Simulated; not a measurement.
# Collinear magnetic orders of GdTlTe2

Does GdTlTe2 prefer parallel or opposed moments?

Program: an electronic-structure code. Level of theory: PBEsol with U = 6 eV on Gd f; plane-wave spin-polarised DFT, collinear, default PAW files, self-consistent single point. Results are calculated unless marked as measured.

## Step 1: The structure

The structure is trigonal, space group R-3m (No. 166). Conventional cell: a = 4.492 Å, b = 4.492 Å, c = 24.386 Å, α = 90.00°, β = 90.00°, γ = 120.00°. Gd has 6 Te at 3.13 Å nearest. Nearest to Tl lie 6 Te at 3.48 Å. Te has 3 Gd at 3.13 Å and 3 Tl at 3.48 Å nearest. Farther neighbours and most contacts between anions are not listed.

## Step 2: Start 1: ferro +

A self-consistent run from these starting moments shows which magnetic state they lead to.

All moments start parallel, the simplest order.

The input, input.yaml:

```yaml
crystal:
  lattice:
    - [2.2461994078, 1.2968438328, 8.1286502263]
    - [-2.2461994078, 1.2968438328, 8.1286502263]
    - [0.0, -2.5936876655, 8.1286502263]
  atoms:
    - { symbol: Gd, position: [0.0, 0.0, 0.0], spin: 7.0 }
    - { symbol: Tl, position: [0.5, 0.5, 0.5] }
    - { symbol: Te, position: [0.7384081, 0.7384081, 0.7384081] }
    - { symbol: Te, position: [0.2615919, 0.2615919, 0.2615919] }
magnetization:
  spin_polarized: true
kpoints:
  mp_grid: { grid: [8, 8, 8] }
hamiltonian:
  xc: pbesol
  hubbard: { sites: [{ species: Gd, l: f, u_eff: 6.0 }] }
scf:
  occupations: { method: fermi_dirac, width: 0.02 }
checkpoint:
  write: ground.run
  compress: false
  write_wavefunctions: false
  write_every: 100000
```

Launch:

```
dft run input.yaml --threads 2 --pin off --max-ram 5120MiB --backend cpu --events-out ev --progress --plain --runs-dir out
```

Numbers of over 12 decimals in the logs are rounded to 6 here.

The program printed:

```text
basis.fft_grid_basis auto: the FFT boxes are laid along the combinations [[1, 0, -1], [0, 1, -1], [0, 0, 1]] of the cell's own vectors, 4.492, 4.492 and 8.532 Å long. The dense box has 32×32×60 points. Along the cell's own vectors, as sized, it would have 60×60×60, 3.52 times as many. Of the 12 symmetry operations that the crystal satisfies within crystal.symmetry.tolerance (time reversal apart; of a slab, those that [...]
Gd: projections on atomic orbitals take those of the free atom [Kr 4d10] 4f7 5s2 5p6 5d1 6s2, of charge +0.00 (hamiltonian.pseudopotentials.projection_atoms); the dataset's partial waves leave at most 2.5e-4 of an orbital's norm unspanned inside its sphere
Tl: projections on atomic orbitals take those of the free atom [Xe 4f14] 5d10 6s2 6p1, of charge +0.00 (hamiltonian.pseudopotentials.projection_atoms); the dataset's partial waves leave at most 3.0e-5 of an orbital's norm unspanned inside its sphere
Te: projections on atomic orbitals take those of the free atom [Kr] 4d10 5s2 5p4, of charge +0.00 (hamiltonian.pseudopotentials.projection_atoms); the dataset's partial waves leave at most 7.8e-6 of an orbital's norm unspanned inside its sphere
Engine: dft, aarch64-unknown-linux-gnu
Pseudopotentials: kind: paw
Pseudopotential: Gd, paw, valence charge 18, recommended cutoff 420 eV (normal), Gd.paw
Pseudopotential: Tl, paw, valence charge 13, recommended cutoff 420 eV (normal), Tl.paw
Pseudopotential: Te, paw, valence charge 16, recommended cutoff 420 eV (normal), Te.paw
Functional definition: PBEsol
  exchange = pbesol_x
  correlation = pbesol_c
Crystal: 4 atoms, lattice volume = 142.071 Å³
Basis set: ecut = 420 eV, 2799 PW (Γ), FFT grids on a1−a3, a2−a3, a3
Bands: 42, of which v1, the nominal top of the filled ones, is band 32 counted from 1 (31 counted from 0)
Symmetry: 12 space group operations
Space group: R-3m (ITA 166), of the structure as read, at distance tolerance 5.2e-5 Å
Magnetic group: BNS 166.97 (UNI 1327), of the structure as read, at distance tolerance 5.2e-5 Å
k-points: 65 of 512
Non-local potential: Gd, projectors of the file, l = 0: 3, l = 1: 2, l = 2: 2, l = 3: 3
Non-local potential: Tl, projectors of the file, l = 0: 2, l = 1: 2, l = 2: 2, l = 3: 1
Non-local potential: Te, projectors of the file, l = 0: 2, l = 1: 2, l = 2: 2, l = 3: 2
PAW form: soft (Blöchl's): semilocal exchange-correlation on the pseudo side does not see the compensation charge
PAW frozen core: Gd, regenerated for the run's functional, and the local potential with it (the file was generated under x = pbe(κ = 0.804, μ = 0.219515), c = pbe(β = 0.066725))
PAW frozen core: Tl, regenerated for the run's functional, and the local potential with it (the file was generated under x = pbe(κ = 0.804, μ = 0.219515), c = pbe(β = 0.066725))
PAW frozen core: Te, regenerated for the run's functional, and the local potential with it (the file was generated under x = pbe(κ = 0.804, μ = 0.219515), c = pbe(β = 0.066725))
PAW one-centre angular grid: Gd, 590 points (default); XC on 64 Gauss nodes
PAW one-centre angular grid: Tl, 590 points (default); XC on 64 Gauss nodes
PAW one-centre angular grid: Te, 590 points (default); XC on 64 Gauss nodes
Initial density: superposition of atomic densities (chi_scale 0.1, normalization cell, long waves kept (reshape's long-wave potential 0.12 eV rms))
Starting moments: Σ|m| = 7 μB on 1 of 4 sites
Initial wavefunctions: pseudopotential atomic-orbital guess
Functional: x = pbesol(κ = 0.804, μ = 0.123457), c = pbesol(β = 0.046)
SCF iter   1: F=—  HF=-34331.512077 eV  |F-HF|=—  |Δ(HF+E_count)|=         —  Δρ=2.00e-2 (↑1.96e-2 ↓2.00e-2)  dr2=8.26e0  dr2_m=2.05e-1  M=6.927 μB ∫|m|=7.155 μB  β_m=0.30  ethr=3.10e-3  ⟨swp⟩=6.7  Hψ=20871  notcnv=0
Mixer restart at iter 1: flushing history
preconditioner: auto → Resta (q_TF=auto, 2.382 Å⁻¹)  ε∞=5.5  [insulator: Δε(μ)=0.179 eV  Ē_g=8.694 eV  σ=0.020 eV  W_gap=0.73  n_scr=30 (ndim 8)  ℏωp=18.4 eV  f_vac=0.011  D(μ)=1.97/eV (n_scr^D=4)  ε∞_Penn≈5.5]
spin=Collinear: Resta preconditioning applied to the charge; magnetization (m = ρ↑ − ρ↓) channel mixes plain (no charge-response kernel on spin).
SCF iter   2: F=—  HF=-34330.489969 eV  |F-HF|=—  |Δ(HF+E_count)|=    1.02e0  Δρ=1.80e-2 (↑1.20e-2 ↓1.80e-2)  dr2=2.77e0  dr2_m=1.63e-1  M=6.990 μB ∫|m|=7.155 μB  β_m=0.53  ethr=3.10e-3  ⟨swp⟩=3.0  Hψ=7953  notcnv=0  defer=179
SCF iter   3: F=—  HF=-34330.454574 eV  |F-HF|=—  |Δ(HF+E_count)|=   3.54e-2  Δρ=7.36e-3 (↑6.00e-3 ↓7.36e-3)  dr2=1.04e-1  dr2_m=4.55e-2  M=7.000 μB ∫|m|=7.228 μB  β_m=0.63  ethr=3.10e-3  ⟨swp⟩=3.3  Hψ=9440  notcnv=0  defer=172
SCF iter   4: F=—  HF=-34330.533770 eV  |F-HF|=—  |Δ(HF+E_count)|=   7.92e-2  Δρ=3.20e-3 (↑1.27e-3 ↓3.20e-3)  dr2=3.09e-2  dr2_m=1.88e-3  M=7.000 μB ∫|m|=7.260 μB  β_m=0.65  ethr=1.65e-4  ⟨swp⟩=3.6  Hψ=13041  notcnv=0  defer=262
SCF iter   5: F=—  HF=-34330.543361 eV  |F-HF|=—  |Δ(HF+E_count)|=   9.59e-3  Δρ=7.90e-4 (↑5.12e-4 ↓7.90e-4)  dr2=2.43e-3  dr2_m=8.37e-5  M=7.000 μB ∫|m|=7.274 μB  β_m=0.81  ethr=4.90e-5  ⟨swp⟩=3.1  Hψ=11879  notcnv=0  defer=262
SCF iter   6: F=—  HF=-34330.543971 eV  |F-HF|=—  |Δ(HF+E_count)|=   6.10e-4  Δρ=2.08e-4 (↑1.28e-4 ↓2.08e-4)  dr2=1.86e-4  dr2_m=8.51e-6  M=7.000 μB ∫|m|=7.279 μB  β_m=0.90  ethr=3.86e-6  ⟨swp⟩=2.2  Hψ=11035  notcnv=0  defer=262
SCF iter   7: F=—  HF=-34330.544156 eV  |F-HF|=—  |Δ(HF+E_count)|=   1.85e-4  Δρ=4.97e-5 (↑4.16e-5 ↓4.97e-5)  dr2=1.90e-5  dr2_m=1.09e-7  M=7.000 μB ∫|m|=7.279 μB  β_m=0.91  ethr=2.95e-7  ⟨swp⟩=2.0  Hψ=9555  notcnv=0  defer=262
SCF iter   8: F=—  HF=-34330.544163 eV  |F-HF|=—  |Δ(HF+E_count)|=   6.92e-6  Δρ=1.46e-5 (↑1.46e-5 ↓1.44e-5)  dr2=1.96e-6  dr2_m=7.03e-9  M=7.000 μB ∫|m|=7.279 μB  β_m=0.95  ethr=3.01e-8  ⟨swp⟩=2.0  Hψ=9492  notcnv=0  defer=262
SCF iter   9: F=—  HF=-34330.544165 eV  |F-HF|=—  |Δ(HF+E_count)|=   1.64e-6  Δρ=5.26e-6 (↑5.26e-6 ↓5.09e-6)  dr2=3.04e-7  dr2_m=2.93e-9  M=7.000 μB ∫|m|=7.279 μB  β_m=0.98  ethr=3.12e-9  ⟨swp⟩=2.0  Hψ=9555  notcnv=0  defer=262
SCF iter  10: F=-34330.544165 eV  HF=-34330.544165 eV  |F-HF|=3.41e-9  |Δ(HF+E_count)|=   2.26e-7  Δρ=1.21e-6 (↑1.15e-6 ↓1.21e-6)  dr2=1.12e-8  dr2_m=1.16e-11  M=7.000 μB ∫|m|=7.279 μB  ethr=1.59e-10  ⟨swp⟩=1.2  Hψ=14535  notcnv=0
SCF 1 converged in 10 iterations: F = -34330.544165 eV  dr2 = 1.12e-8
  greatest PAW one-centre occupation: 0.998 electrons in one spin orbital (limit 2), on the Te atom at site 3 (counted from 0), in its partial waves of l = 2
SCF converged after 10 iterations
Magnetization: 7.0000 μB (35.0000 up, 28.0000 down)
Absolute magnetization: 7.2794 μB (∫|ρ↑−ρ↓|, with the PAW one-centre terms)
Spin contamination: 0.0163 ħ² per cell (⟨S²⟩ above its minimum at these occupations)
Per-site moments (μB) at R_I (Å): [(7.053090, 1.290532), (-0.011736, 1.434036), (-0.044042, 1.290532), (-0.044042, 1.290532)]
Free energy (F): -34330.544165 eV
Harris-Foulkes:  -34330.544165 eV  (|F-HF|=3.41e-9)
Internal energy: -34330.544164 eV  (E = F + TS)
E sigma→0 (E₀):  -34330.544164 eV
Entropy (-TS):   -0.000001 eV (-0.000 meV/atom)
Fermi energy:    8.922002 eV
--- Per-component energies (eV) ---
  E_band       = -661.667558
  E_kinetic    = 1095.944307
  E_local      = -6321.351847  (includes V_loc(G=0)·N_el)
  E_nonlocal   = -6.056532
  E_hartree    = 3165.463146
  E_xc         = -707.703180
  E_vxc        = -603.334556  (∫ρ·V_xc dr)
  E_hubbard    = 0.090988  (on-site DFT+U / exact-exchange correction)
  E_vhub       = -20.897947  (the Hubbard potential's part of the band-sum identity)
  E_paw        = -25531.609936  (= ΣΔE_a)
  E_vpaw       = -1136.893283  (= ΣTr[D̂ρ^β])
  E_aug_tail   = -0.000364  (compensation charges beyond the density's cutoff)
  E_ewald      = -6026.769813
  E_core_change = 1.449066  (= ΣΔE_core)
  E_smearing   = -0.000001  (= −TS)
  E_closure    = 0.000000  (closes the sum)
  Σ components = -34330.544165   (vs F -34330.544165, Δ=0.00e0)
Occupation matrices written to <dir>
```

Wall time 26 s (2 threads of Arm Neoverse V2, shared host); peak memory 0.95 GiB.

The column dr2 measures how far the density is from self-consistency, as an energy; F and HF (Harris–Foulkes) agree once it is small.

Site moment by atom:

```
atom  site moment (μB)
 Gd1              7.05
 Tl2             -0.01
 Te3             -0.04
 Te4             -0.04
```

The run ends ferromagnetic, with moments up to 7.05 μB.

## Step 3: Start 2: antiferro q=(0,0,1/2) +−

Wavevectors q are in fractions of the reciprocal vectors of the first cell as typed.

Now an order with opposed moments, at the same cutoff and smearing.

This order needs a doubled cell of 8 atoms.

input.yaml, the sections that differ from step 2:

```yaml
crystal:
  lattice:
    - [2.2461994078, 1.2968438328, 8.1286502263]
    - [-2.2461994078, 1.2968438328, 8.1286502263]
    - [0.0, -5.187375331, 16.2573004526]
  atoms:
    - { symbol: Gd, position: [0.0, 0.0, 0.0], spin: 7.0 }
    - { symbol: Gd, position: [0.0, 0.0, 0.5], spin: -7.0 }
    - { symbol: Tl, position: [0.5, 0.5, 0.25] }
    - { symbol: Tl, position: [0.5, 0.5, 0.75] }
    - { symbol: Te, position: [0.7384081, 0.7384081, 0.36920405] }
    - { symbol: Te, position: [0.7384081, 0.7384081, 0.86920405] }
    - { symbol: Te, position: [0.2615919, 0.2615919, 0.13079595] }
    - { symbol: Te, position: [0.2615919, 0.2615919, 0.63079595] }
kpoints:
  mp_grid: { grid: [8, 8, 4] }
# magnetization, hamiltonian, scf, checkpoint: as in step 2
```

The program printed:

```text
[...]
Crystal: 8 atoms, lattice volume = 284.142 Å³
Basis set: ecut = 420 eV, 5577 PW (Γ), FFT grids on a1−a2, a2, −a1−a2+a3
Bands: 84, of which v1, the nominal top of the filled ones, is band 63 counted from 1 (62 counted from 0)
Symmetry: 4 space group operations
[...]
k-points: 78 of 256
[...]
Starting moments: Σ|m| = 14 μB on 2 of 8 sites
Starting magnetic order: antiferromagnet; a translation exchanges its spin sublattices: spin-degenerate at every k-point
[...]
SCF iter   1: F=—  HF=-68663.044475 eV  |F-HF|=—  |Δ(HF+E_count)|=         —  Δρ=1.99e-2 (↑1.99e-2 ↓1.99e-2)  dr2=1.66e1  dr2_m=4.17e-1  M=0.000 μB ∫|m|=14.278 μB  β_m=0.30  ethr=3.10e-3  ⟨swp⟩=6.0  Hψ=24020  notcnv=0  defer=7
[...]
spin=Collinear: Kerker preconditioning applied to the charge; magnetization (m = ρ↑ − ρ↓) channel mixes plain (no charge-response kernel on spin).
SCF iter   2: F=—  HF=-68662.086867 eV  |F-HF|=—  |Δ(HF+E_count)|=   9.58e-1  Δρ=1.58e-2 (↑1.58e-2 ↓1.58e-2)  dr2=1.05e1  dr2_m=2.86e-1  M=0.000 μB ∫|m|=14.310 μB  β_m=0.65  ethr=3.10e-3  ⟨swp⟩=2.5  Hψ=8585  notcnv=0  defer=388
[...]
SCF iter  10: F=-68661.092900 eV  HF=-68661.092900 eV  |F-HF|=5.46e-9  |Δ(HF+E_count)|=   1.70e-7  Δρ=1.18e-6 (↑1.18e-6 ↓1.18e-6)  dr2=2.45e-8  dr2_m=6.50e-10  M=0.000 μB ∫|m|=14.476 μB  ethr=7.94e-11  ⟨swp⟩=2.1  Hψ=19762  notcnv=0
SCF 1 converged in 10 iterations: F = -68661.092900 eV  dr2 = 2.45e-8
[...]
SCF converged after 10 iterations
Magnetization: 0.0000 μB (63.0000 up, 63.0000 down)
Absolute magnetization: 14.4775 μB (∫|ρ↑−ρ↓|, with the PAW one-centre terms)
[...]
Per-site moments (μB) at R_I (Å): [(7.062793, 1.290532), (-7.062793, 1.290532), (-6.330164608775454e-16, 1.434036), (6.292473798337944e-16, 1.434036), (0.013653, 1.290532), (-0.013653, 1.290532), (-0.013653, 1.290532), (0.013653, 1.290532)]
Free energy (F): -68661.092900 eV
[...]
Internal energy: -68661.092900 eV  (E = F + TS)
E sigma→0 (E₀):  -68661.092900 eV
Entropy (-TS):   -0.000000 eV (-0.000 meV/atom)
Fermi energy:    8.966960 eV
[...]
Occupation matrices written to <dir>
```

The job ended after 79 s (2 threads; peak memory 2.8 GiB; 2.6 min of CPU time).

Site moment by atom:

```
atom  site moment (μB)
 Gd1              7.06
 Gd2             -7.06
 Tl3              0.00
 Tl4              0.00
 Te5              0.01
 Te6             -0.01
 Te7             -0.01
 Te8              0.01
```

The run ends antiferromagnetic, with moments up to 7.06 μB, 0.571 meV an atom below the first run in free energy.

## Step 4: The states side by side

Lowest of the starts tried; no proof of the ground state. Ranking, by row:

```
             typed order        final state  order kept  energy over the lowest (meV an atom)  energy (meV a magnetic atom)  largest moment (μB)  net moment (μB a cell)  atoms
antiferro q=(0,0,1/2) +-  antiferromagnetic         yes                                     0                             0                7.063                       0      8
                 ferro +      ferromagnetic         yes                                 0.571                         2.285                7.053                       7      4
```

## Step 5: Results

* lowest state found: antiferromagnetic (typed antiferro q=(0,0,1/2) +−)
* largest site moment in that state: 7.06 μB
* net moment a cell in that state: 0 μB
* next state: ferromagnetic, 2.29 meV a magnetic atom higher

What this shows: Of the runs that finished, the antiferromagnetic state from the start «antiferro q=(0,0,1/2) +−» lies lowest, with moments up to 7.06 μB, 2.3 meV a magnetic atom below the next, a ferromagnetic state. The moments on Gd change by no more than 1 % between the orders, so they keep their size.

Caveats: Only 2 distinct end states were reached, which is no proof of the ground state: further patterns and wavevectors are not in the ranking. The cell is a computed entry of a database, at its computed volume; whether it is the phase that this substance takes at low temperature was not checked, so the results belong to this structure alone. The 4f shell is half filled, so it carries no orbital moment to first order.

[Logs and program files are shortened in this print: banners, set-up blocks, solver, clock and traceback lines can be left out without a mark of their own.]

[Logs are printed without paths, hosts, clocks, repeated set-up lines and the standing remarks that a program may print on its own settings, such as how far it seeks lower states.]

[Hosts, paths, dates, database ids (printed as entryN), source tags and the programs' standing remarks are cut or masked in the printed files.]

[Where a cell is said to come from a database of computed structures, the database is the Materials Project.]
